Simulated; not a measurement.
**Magnetic state of MnB from several starts**

Does MnB prefer parallel or opposed moments?

Method: PBE; plane-wave spin-polarised DFT, collinear, PAW, self-consistent single point; PAW set soft_1.

## (1) The starting structure

Symmetry: Pnma, No. 62, orthorhombic system. The conventional cell has a = 5.563 Å, b = 2.977 Å, c = 4.147 Å, α = 90.00°, β = 90.00°, γ = 90.00°. Mn has 7 B at 2.19 to 2.25 Å nearest. Nearest to B lie 2 B at 1.80 Å and 7 Mn at 2.19 to 2.25 Å. Farther neighbours are not listed.

## (2) Order 1, typed as ferro ++++

The density is converged from the given moments; the state reached depends on that start.

All moments start parallel, the simplest order.

input.yaml reads:

```yaml
crystal:
  lattice:
    - [5.563182, 0.0, 0.0]
    - [0.0, 2.97685, 0.0]
    - [0.0, 0.0, 4.147243]
  atoms:
    - { symbol: Mn, position: [0.17588, 0.25, 0.12083], spin: 3.5 }
    - { symbol: Mn, position: [0.32412, 0.75, 0.62083], spin: 3.5 }
    - { symbol: Mn, position: [0.67588, 0.25, 0.37917], spin: 3.5 }
    - { symbol: Mn, position: [0.82412, 0.75, 0.87917], spin: 3.5 }
    - { symbol: B, position: [0.0341, 0.25, 0.6128] }
    - { symbol: B, position: [0.4659, 0.75, 0.1128] }
    - { symbol: B, position: [0.5341, 0.25, 0.8872] }
    - { symbol: B, position: [0.9659, 0.75, 0.3872] }
magnetization:
  spin_polarized: true
kpoints:
  mp_grid: { grid: [6, 10, 8] }
hamiltonian:
  xc: pbe
  pseudopotentials: { kind: paw, paw: { folder: soft_1 } }
scf:
  occupations: { method: fermi_dirac, width: 0.05 }
  lower_state_search: "off"
checkpoint:
  write: ground.run
  compress: false
  write_wavefunctions: false
  write_every: 100000
```

The run is started by

```
dft run input.yaml --threads 8 --pin off --max-ram 15360MiB --backend cpu --events-out ev --progress --plain --runs-dir out
```

Numbers of over 12 decimals in the logs are rounded to 6 here.

What it wrote:

```text
Engine: dft, aarch64-unknown-linux-gnu
Pseudopotentials: kind: paw
Pseudopotential: Mn, paw, valence charge 15, recommended cutoff 420 eV (normal), soft_1/Mn.paw
Pseudopotential: B, paw, valence charge 3, recommended cutoff 420 eV (normal), soft_1/B.paw
Functional definition: PBE
  parameter kappa = 0.804
  parameter beta = 0.066725
  exchange = pbe_x(kappa = kappa, mu = beta*pi^2/3)
  correlation = pbe_c(beta = beta)
Crystal: 8 atoms, lattice volume = 68.681 Å³
Basis set: ecut = 420 eV, 1351 PW (Γ)
Bands: 52, of which v1, the nominal top of the filled ones, is band 36 counted from 1 (35 counted from 0)
Symmetry: 8 space group operations
Space group: Pnma (ITA 62), of the structure as read, at distance tolerance 4.1e-5 Å
Magnetic group: BNS 62.441 (UNI 539), of the structure as read, at distance tolerance 4.1e-5 Å
k-points: 120 of 480
Non-local potential: Mn, projectors of the file, l = 0: 3, l = 1: 2, l = 2: 3, l = 3: 1
Non-local potential: B, projectors of the file, l = 0: 2, l = 1: 2, l = 2: 1
PAW form: soft (Blöchl's): semilocal exchange-correlation on the pseudo side does not see the compensation charge
PAW one-centre angular grid: Mn, 590 points (default); XC on 64 Gauss nodes
PAW one-centre angular grid: B, 110 points (default); XC on 64 Gauss nodes
Initial density: superposition of atomic densities (chi_scale 0.1, normalization cell)
Starting moments: Σ|m| = 14 μB on 4 of 8 sites
Initial wavefunctions: pseudopotential atomic-orbital guess
Functional: x = pbe(κ = 0.804, μ = 0.219515), c = pbe(β = 0.066725)
SCF iter   1: F=—  HF=-16223.792847 eV  |F-HF|=—  |Δ(HF+E_count)|=         —  Δρ=1.33e-1 (↑1.33e-1 ↓5.46e-2)  dr2=1.11e1  dr2_m=4.52e0  M=8.715 μB ∫|m|=9.772 μB  β_m=0.30  ethr=3.10e-3  ⟨swp⟩=6.1  Hψ=42854  notcnv=0  defer=13
preconditioner: auto → Kerker (q_TF=auto, 2.750 Å⁻¹)  [metal: Δε(μ)=0.006 eV  Ē_g=8.678 eV  σ=0.050 eV  W_gap=0.03  n_scr=24 (ndim 8)  ℏωp=28.3 eV  f_vac=0.000  D(μ)=2.26/eV (n_scr^D=16)]
spin=Collinear: Kerker preconditioning applied to the charge; magnetization (m = ρ↑ − ρ↓) channel mixes plain (no charge-response kernel on spin).
SCF iter   2: F=—  HF=-16222.074044 eV  |F-HF|=—  |Δ(HF+E_count)|=    1.72e0  Δρ=7.83e-2 (↑7.83e-2 ↓7.22e-2)  dr2=1.40e0  dr2_m=3.37e0  M=8.882 μB ∫|m|=10.185 μB  β_m=0.30  ethr=3.10e-3  ⟨swp⟩=2.7  Hψ=23345  notcnv=0  defer=1070
Mixer restart at iter 2: flushing history
spin-set hold released at iteration 2 (the charge has settled, or the pull on large starting moments outlasts its swing): the magnetisation degrees of freedom join the quasi-Newton model from the next iteration; the mixer history was flushed
SCF iter   3: F=—  HF=-16222.332601 eV  |F-HF|=—  |Δ(HF+E_count)|=   2.59e-1  Δρ=6.06e-2 (↑5.57e-2 ↓6.06e-2)  dr2=5.20e-1  dr2_m=2.03e0  M=8.624 μB ∫|m|=9.921 μB  β_m=0.65  ethr=1.94e-3  ⟨swp⟩=2.0  Hψ=15182  notcnv=0  defer=1079
SCF iter   4: F=—  HF=-16223.025847 eV  |F-HF|=—  |Δ(HF+E_count)|=   6.93e-1  Δρ=2.56e-2 (↑2.56e-2 ↓3.75e-3)  dr2=2.98e-1  dr2_m=1.17e-1  M=7.805 μB ∫|m|=8.878 μB  β_m=0.60  ethr=7.23e-4  ⟨swp⟩=2.8  Hψ=23899  notcnv=0  defer=1104
SCF iter   5: F=—  HF=-16222.957181 eV  |F-HF|=—  |Δ(HF+E_count)|=   6.87e-2  Δρ=7.33e-3 (↑2.64e-3 ↓7.33e-3)  dr2=7.05e-2  dr2_m=5.50e-3  M=7.690 μB ∫|m|=8.731 μB  β_m=0.66  ethr=4.14e-4  ⟨swp⟩=2.6  Hψ=22035  notcnv=0  defer=1126
SCF iter   6: F=—  HF=-16222.950298 eV  |F-HF|=—  |Δ(HF+E_count)|=   6.88e-3  Δρ=2.93e-3 (↑2.93e-3 ↓9.90e-4)  dr2=2.55e-3  dr2_m=1.80e-3  M=7.645 μB ∫|m|=8.602 μB  β_m=0.83  ethr=9.79e-5  ⟨swp⟩=2.1  Hψ=18167  notcnv=0  defer=1135
SCF iter   7: F=—  HF=-16222.952755 eV  |F-HF|=—  |Δ(HF+E_count)|=   2.46e-3  Δρ=2.13e-3 (↑2.13e-3 ↓4.60e-4)  dr2=3.22e-3  dr2_m=4.96e-4  M=7.627 μB ∫|m|=8.554 μB  β_m=0.91  ethr=3.54e-6  ⟨swp⟩=2.1  Hψ=16994  notcnv=0  defer=1135
SCF iter   8: F=—  HF=-16222.952476 eV  |F-HF|=—  |Δ(HF+E_count)|=   2.78e-4  Δρ=1.67e-4 (↑1.67e-4 ↓1.35e-4)  dr2=5.33e-6  dr2_m=1.16e-5  M=7.618 μB ∫|m|=8.531 μB  β_m=0.88  ethr=3.54e-6  ⟨swp⟩=2.2  Hψ=16216  notcnv=0  defer=1135
SCF iter   9: F=—  HF=-16222.952482 eV  |F-HF|=—  |Δ(HF+E_count)|=   5.37e-6  Δρ=7.00e-5 (↑3.53e-5 ↓7.00e-5)  dr2=6.09e-6  dr2_m=3.66e-7  M=7.616 μB ∫|m|=8.526 μB  β_m=0.94  ethr=7.40e-9  ⟨swp⟩=2.2  Hψ=20312  notcnv=0  defer=1135
SCF iter  10: F=-16222.952482 eV  HF=-16222.952482 eV  |F-HF|=1.54e-8  |Δ(HF+E_count)|=   1.35e-7  Δρ=8.75e-6 (↑8.75e-6 ↓4.95e-6)  dr2=5.54e-8  dr2_m=1.61e-8  M=7.615 μB ∫|m|=8.525 μB  ethr=1.39e-10  ⟨swp⟩=2.0  Hψ=33414  notcnv=0
SCF 1 converged in 10 iterations: F = -16222.952482 eV  dr2 = 5.54e-8
  greatest PAW one-centre occupation: 1.000 electrons in one spin orbital (limit 2), on the Mn atom at site 3 (counted from 0), in its partial waves of l = 1
SCF converged after 10 iterations
Magnetization: 7.6153 μB (39.8077 up, 32.1923 down)
Absolute magnetization: 8.5247 μB (∫|ρ↑−ρ↓|, with the PAW one-centre terms)
Spin contamination: 0.1419 ħ² per cell (⟨S²⟩ above its minimum at these occupations)
Per-site moments (μB) at R_I (Å): [(1.883983, 0.902331), (1.883983, 0.902331), (1.883983, 0.902331), (1.883983, 0.902331), (-0.067178, 0.741897), (-0.067178, 0.741897), (-0.067178, 0.741897), (-0.067178, 0.741897)]
Free energy (F): -16222.952482 eV
Harris-Foulkes:  -16222.952482 eV  (|F-HF|=1.54e-8)
Internal energy: -16222.922285 eV  (E = F + TS)
E sigma→0 (E₀):  -16222.937383 eV
Entropy (-TS):   -0.030197 eV (-3.775 meV/atom)
Fermi energy:    16.978534 eV
--- Per-component energies (eV) ---
  E_band       = -714.622829
  E_kinetic    = 1480.893952
  E_local      = -8310.360250  (includes V_loc(G=0)·N_el)
  E_nonlocal   = 1854.422206
  E_hartree    = 3193.020240
  E_xc         = -574.625260
  E_vxc        = -721.997690  (∫ρ·V_xc dr)
  E_paw        = -5617.770946  (= ΣΔE_a)
  E_vpaw       = -1403.637796  (= ΣTr[D̂ρ^β])
  E_aug_tail   = 0.000414  (compensation charges beyond the density's cutoff)
  E_ewald      = -8248.502641
  E_smearing   = -0.030197  (= −TS)
  E_closure    = -0.000000  (closes the sum)
  Σ components = -16222.952482   (vs F -16222.952482, Δ=0.00e0)
```

Elapsed: 5.9 s, on 8 threads of Arm Neoverse V2, shared host; peak memory 0.84 GiB.

Reading the cycles: dr2 is the Hartree energy of the density residual (eV), the measure of convergence; HF is the Harris–Foulkes estimate of the energy, which meets the free energy F at convergence.

Site moment by atom:

| atom | site moment (μB) |
| --- | --- |
| Mn1 | 1.88 |
| Mn2 | 1.88 |
| Mn3 | 1.88 |
| Mn4 | 1.88 |
| B5 | -0.07 |
| B6 | -0.07 |
| B7 | -0.07 |
| B8 | -0.07 |

The run ends ferromagnetic, with moments up to 1.88 μB.

## (3) Start 2: antiferro +−−+

Now an order with opposed moments, at the same cutoff and smearing.

input.yaml: that of step 2 with these lines changed.

```diff
@@ -7,4 +7,4 @@
     - { symbol: Mn, position: [0.17588, 0.25, 0.12083], spin: 3.5 }
-    - { symbol: Mn, position: [0.32412, 0.75, 0.62083], spin: 3.5 }
-    - { symbol: Mn, position: [0.67588, 0.25, 0.37917], spin: 3.5 }
+    - { symbol: Mn, position: [0.32412, 0.75, 0.62083], spin: -3.5 }
+    - { symbol: Mn, position: [0.67588, 0.25, 0.37917], spin: -3.5 }
     - { symbol: Mn, position: [0.82412, 0.75, 0.87917], spin: 3.5 }
```

What it wrote:

```text
[...]
Crystal: 8 atoms, lattice volume = 68.681 Å³
Basis set: ecut = 420 eV, 1351 PW (Γ)
Bands: 52, of which v1, the nominal top of the filled ones, is band 36 counted from 1 (35 counted from 0)
Symmetry: 4 space group operations
[...]
k-points: 156 of 480
[...]
Starting moments: Σ|m| = 14 μB on 4 of 8 sites
Starting magnetic order: altermagnet, d-wave, planar spin-momentum locking; spin-degenerate planes through Γ normal to [0 0 1], [1 0 0] of the run's lattice
[...]
SCF iter   1: F=—  HF=-16223.327474 eV  |F-HF|=—  |Δ(HF+E_count)|=         —  Δρ=9.56e-2 (↑9.56e-2 ↓9.56e-2)  dr2=1.28e1  dr2_m=3.55e0  M=0.000 μB ∫|m|=10.088 μB  β_m=0.30  ethr=3.10e-3  ⟨swp⟩=5.5  Hψ=54782  notcnv=0  defer=687
[...]
SCF iter  17: F=-16222.261653 eV  HF=-16222.261653 eV  |F-HF|=1.14e-9  |Δ(HF+E_count)|=   1.57e-8  Δρ=1.73e-6 (↑1.33e-6 ↓1.73e-6)  dr2=4.85e-9  dr2_m=2.01e-10  M=-0.000 μB ∫|m|=5.918 μB  ethr=3.38e-11  ⟨swp⟩=2.0  Hψ=28815  notcnv=0
SCF 1 converged in 17 iterations: F = -16222.261653 eV  dr2 = 4.85e-9
[...]
SCF converged after 17 iterations
an eigenvalue changed by more than its tolerance at an iteration that met the thresholds in force, so the SCF went on 2 times, its first undamped step at iteration 14: the last check found none over its tolerance
Magnetization: -0.0000 μB (36.0000 up, 36.0000 down)
Absolute magnetization: 5.9205 μB (∫|ρ↑−ρ↓|, with the PAW one-centre terms)
[...]
Per-site moments (μB) at R_I (Å): [(1.321481, 0.902331), (-1.321501, 0.902331), (-1.321501, 0.902331), (1.321481, 0.902331), (-0.00669893, 0.741897), (0.00669986, 0.741897), (0.00669986, 0.741897), (-0.00669893, 0.741897)]
Free energy (F): -16222.261653 eV
[...]
Internal energy: -16222.202276 eV  (E = F + TS)
E sigma→0 (E₀):  -16222.231964 eV
Entropy (-TS):   -0.059376 eV (-7.422 meV/atom)
Fermi energy:    17.062617 eV
[...]
```

It took 12 s on 8 threads; peak memory 1 GiB.

Site moment by atom:

| atom | site moment (μB) |
| --- | --- |
| Mn1 | 1.32 |
| Mn2 | -1.32 |
| Mn3 | -1.32 |
| Mn4 | 1.32 |
| B5 | -0.01 |
| B6 | 0.01 |
| B7 | 0.01 |
| B8 | -0.01 |

The run ends antiferromagnetic, with moments up to 1.32 μB, 86.4 meV an atom above the first run in free energy.

## (4) Run 3 (antiferro +−+−)

A self-consistent run from these starting moments shows which magnetic state they lead to.

input.yaml: that of step 3 with these lines changed.

```diff
@@ -8,4 +8,4 @@
     - { symbol: Mn, position: [0.32412, 0.75, 0.62083], spin: -3.5 }
-    - { symbol: Mn, position: [0.67588, 0.25, 0.37917], spin: -3.5 }
-    - { symbol: Mn, position: [0.82412, 0.75, 0.87917], spin: 3.5 }
+    - { symbol: Mn, position: [0.67588, 0.25, 0.37917], spin: 3.5 }
+    - { symbol: Mn, position: [0.82412, 0.75, 0.87917], spin: -3.5 }
     - { symbol: B, position: [0.0341, 0.25, 0.6128] }
```

What it wrote:

```text
[...]
Crystal: 8 atoms, lattice volume = 68.681 Å³
Basis set: ecut = 420 eV, 1351 PW (Γ)
Bands: 52, of which v1, the nominal top of the filled ones, is band 36 counted from 1 (35 counted from 0)
[... 1 set-up line as in the run before ...]
[...]
k-points: 120 of 480 (time reversal used)
[...]
Starting moments: Σ|m| = 14 μB on 4 of 8 sites
[...]
Per-site moments (μB) at R_I (Å): [(1.534143, 0.902331), (-1.534120, 0.902331), (1.534143, 0.902331), (-1.534120, 0.902331), (0.00837658, 0.741897), (-0.00837782, 0.741897), (0.00837658, 0.741897), (-0.00837782, 0.741897)]
Free energy (F): -16222.237907 eV
[...]
Internal energy: -16222.182283 eV  (E = F + TS)
E sigma→0 (E₀):  -16222.210095 eV
Entropy (-TS):   -0.055624 eV (-6.953 meV/atom)
Fermi energy:    17.025597 eV
[...]
[key lines of the parts left out:]
SCF converged after 13 iterations
Magnetization: 0.0000 μB (36.0000 up, 36.0000 down)
```

It took 11 s on 8 threads; peak memory 0.85 GiB; 83 s of CPU time.

Site moment by atom:

| atom | site moment (μB) |
| --- | --- |
| Mn1 | 1.53 |
| Mn2 | -1.53 |
| Mn3 | 1.53 |
| Mn4 | -1.53 |
| B5 | 0.01 |
| B6 | -0.01 |
| B7 | 0.01 |
| B8 | -0.01 |

The run ends antiferromagnetic, with moments up to 1.53 μB, 89.3 meV an atom above the first run in free energy.

## (5) Order 4, typed as antiferro ++−−

input.yaml: that of step 4 with these lines changed.

```diff
@@ -7,4 +7,4 @@
     - { symbol: Mn, position: [0.17588, 0.25, 0.12083], spin: 3.5 }
-    - { symbol: Mn, position: [0.32412, 0.75, 0.62083], spin: -3.5 }
-    - { symbol: Mn, position: [0.67588, 0.25, 0.37917], spin: 3.5 }
+    - { symbol: Mn, position: [0.32412, 0.75, 0.62083], spin: 3.5 }
+    - { symbol: Mn, position: [0.67588, 0.25, 0.37917], spin: -3.5 }
     - { symbol: Mn, position: [0.82412, 0.75, 0.87917], spin: -3.5 }
```

What it wrote:

```text
[...]
Crystal: 8 atoms, lattice volume = 68.681 Å³
Basis set: ecut = 420 eV, 1351 PW (Γ)
Bands: 52, of which v1, the nominal top of the filled ones, is band 36 counted from 1 (35 counted from 0)
[... 1 set-up line as in the run before ...]
[...]
k-points: 120 of 480 (time reversal used)
[...]
Starting moments: Σ|m| = 14 μB on 4 of 8 sites
[...]
Per-site moments (μB) at R_I (Å): [(1.474494, 0.902331), (1.474494, 0.902331), (-1.474017, 0.902331), (-1.474017, 0.902331), (-0.016356, 0.741897), (-0.016356, 0.741897), (0.016345, 0.741897), (0.016345, 0.741897)]
Free energy (F): -16222.298353 eV
[...]
Internal energy: -16222.229210 eV  (E = F + TS)
E sigma→0 (E₀):  -16222.263781 eV
Entropy (-TS):   -0.069142 eV (-8.643 meV/atom)
Fermi energy:    17.075963 eV
[...]
[key lines of the parts left out:]
SCF converged after 16 iterations
Magnetization: 0.0010 μB (36.0005 up, 35.9995 down)
```

The job ended after 13 s (8 threads; peak memory 0.85 GiB; 97 s of CPU time).

The run ends antiferromagnetic, with moments up to 1.47 μB, 81.8 meV an atom above the first run in free energy.

## (6) Order 5, typed as ferri +++−

input.yaml: that of step 5 with these lines changed.

```diff
@@ -8,3 +8,3 @@
     - { symbol: Mn, position: [0.32412, 0.75, 0.62083], spin: 3.5 }
-    - { symbol: Mn, position: [0.67588, 0.25, 0.37917], spin: -3.5 }
+    - { symbol: Mn, position: [0.67588, 0.25, 0.37917], spin: 3.5 }
     - { symbol: Mn, position: [0.82412, 0.75, 0.87917], spin: -3.5 }
```

What it wrote:

```text
[...]
Crystal: 8 atoms, lattice volume = 68.681 Å³
Basis set: ecut = 420 eV, 1351 PW (Γ)
Bands: 52, of which v1, the nominal top of the filled ones, is band 36 counted from 1 (35 counted from 0)
Symmetry: 2 space group operations
[...]
k-points: 156 of 480 (time reversal used)
[...]
Starting moments: Σ|m| = 14 μB on 4 of 8 sites
[...]
k-point 0 ↑: bands = [... 32 lower, 15.3168, 15.3635, 15.4615, 15.8097, 15.9848, 16.0053, 16.4858, 17.1388, ... 12 higher]
  k-point 1 ↑: bands = [... 32 lower, 15.3940, 15.6151, 15.6466, 15.7960, 15.8502, 16.0825, 16.4919, 16.8419, ... 12 higher]
  k-point 2 ↑: bands = [... 32 lower, 15.5259, 15.7457, 15.8149, 15.9620, 15.9655, 16.0768, 16.5110, 16.6715, ... 12 higher]
  k-point 155 ↓: bands = [... 32 lower, 17.9852, 17.9852, 17.9852, 17.9852, 18.7339, 18.7339, 18.7339, 18.7339, ... 12 higher]
[key lines of the parts left out:]
SCF converged after 52 iterations
Magnetization: 7.6152 μB (39.8076 up, 32.1924 down)
Free energy (F): -16222.952482 eV
Fermi energy:    16.978502 eV
```

The job ended after 2.5 min (8 threads; peak memory 3.3 GiB; 19 min of CPU time).

The run ends ferromagnetic, with moments up to 1.88 μB; some typed moments turned over.

## (7) Ranking

Lowest of the starts tried; no proof of the ground state; «order kept» is no where a typed moment turned over or fell under 0.15 μB. Ranking, by row:

| typed order | final state | order kept | energy over the lowest (meV an atom) | energy (meV a magnetic atom) | largest moment (μB) | net moment (μB a cell) | atoms |
| --- | --- | --- | --- | --- | --- | --- | --- |
| ferri +++- | ferromagnetic | no | 0 | 0 | 1.884 | 7.615 | 8 |
| ferro ++++ | ferromagnetic | yes | 0 | 0 | 1.884 | 7.615 | 8 |
| antiferro ++-- | antiferromagnetic | yes | 81.77 | 163.5 | 1.474 | 0.001 | 8 |
| antiferro +--+ | antiferromagnetic | yes | 86.35 | 172.7 | 1.321 | 0 | 8 |
| antiferro +-+- | antiferromagnetic | yes | 89.32 | 178.6 | 1.534 | 0 | 8 |

## (8) Results

```yaml
lowest_state_found: ferromagnetic (typed ferri +++−)
largest_site_moment_in_that_state: 1.88 μB
net_moment_a_cell_in_that_state: 7.62 μB
next_state: antiferromagnetic, 164 meV a magnetic atom higher
```

Of the runs that finished, the ferromagnetic state from the start «ferri +++−» lies lowest, with moments up to 1.88 μB, 164 meV a magnetic atom below the next, an antiferromagnetic state. 1 of 5 starts lost or turned typed moments, so their energies belong to the state reached, not the one typed.

What this leaves open: Only free energies at a smearing of 0.05 eV are compared; with states at the Fermi level the differences shift at zero width. Only 4 distinct collinear end states were compared; further patterns, canted and longer-period orders are not in the ranking. The cell is a database entry; whether it is the phase that this substance takes at low temperature was not checked, so the results belong to this structure alone. The program's own search for lower states was off in the run that this rests on.

[Logs and program files are shortened in this print: banners, set-up blocks, solver, clock and traceback lines can be left out without a mark of their own.]

[Logs are printed without paths, hosts, clocks, repeated set-up lines and the standing remarks that a program may print on its own settings, such as how far it seeks lower states.]

[Hosts, paths, dates, database ids (printed as entryN), source tags and the programs' standing remarks are cut or masked in the printed files.]

[Where a cell is said to come from a database of computed structures, the database is the Materials Project.]
